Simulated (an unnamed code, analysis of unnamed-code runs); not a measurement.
Entries from a set of simulations; values are calculated unless marked as measured. Some values are withheld and marked by numbers in brackets.

## LaScO3 (Pnma), nudged elastic band: V_O hop (3.0 Å) (q = 0)

The cell holds 39 atoms: 8 La, 8 Sc and 23 O. Its edges and angles: a = 9.939 Å, b = 8.156 Å, c = 10.018 Å, α = 65.4°, β = 48.2°, γ = 66.4°. It derives from LaScO3 (space group Pnma). Nearest the centre at fractional (0.441, 0.258, 0.657): Sc11 at 1.50 Å, O34 at 1.53 Å, La2 at 2.19 Å, O24 at 2.53 Å, O32 at 2.63 Å, O18 at 2.80 Å, Sc10 at 3.09 Å, La6 at 3.15 Å.

* method: plane-wave PAW DFT, PBE; relaxation of all atoms of a defect supercell (and 2 further levels or steps)
* program: unnamed code
* settings of one run: cutoff 420 eV, 1×1×1 k-mesh, hop length ideal 3.0469 Å
* cost: 4 runs, 15 min in all on 4 threads of Arm Neoverse N1, shared host (the runs of this entry)
* notes: One k-point samples the zone, so gaps and level spacings can miss the band edges. Keep in mind: sampling at the zone centre alone can move energies of charged and open-shell states by tenths of an eV or more in cells of this size; periodic copies of the defect are only 8.2 Å apart; spin–orbit coupling, which can matter with heavy atoms, is left out.
* barrier forward: 1.79 eV
* barrier backward: [1]
* end less start: -0.24 eV
* hop length: 2.95 Å
* band iterations, as the log counts them: 22
* saddle search from image 3: 1.79 eV

**Question.** What are the withheld values?

[1] barrier backward (V_O hop (3.0 A)): 2.04 eV. The top of the band lies 1.79 eV above the start and 2.04 eV above the end.

[Hosts, paths, dates, database ids (printed as entryN), source tags and the programs' standing remarks are cut or masked in the printed files.]
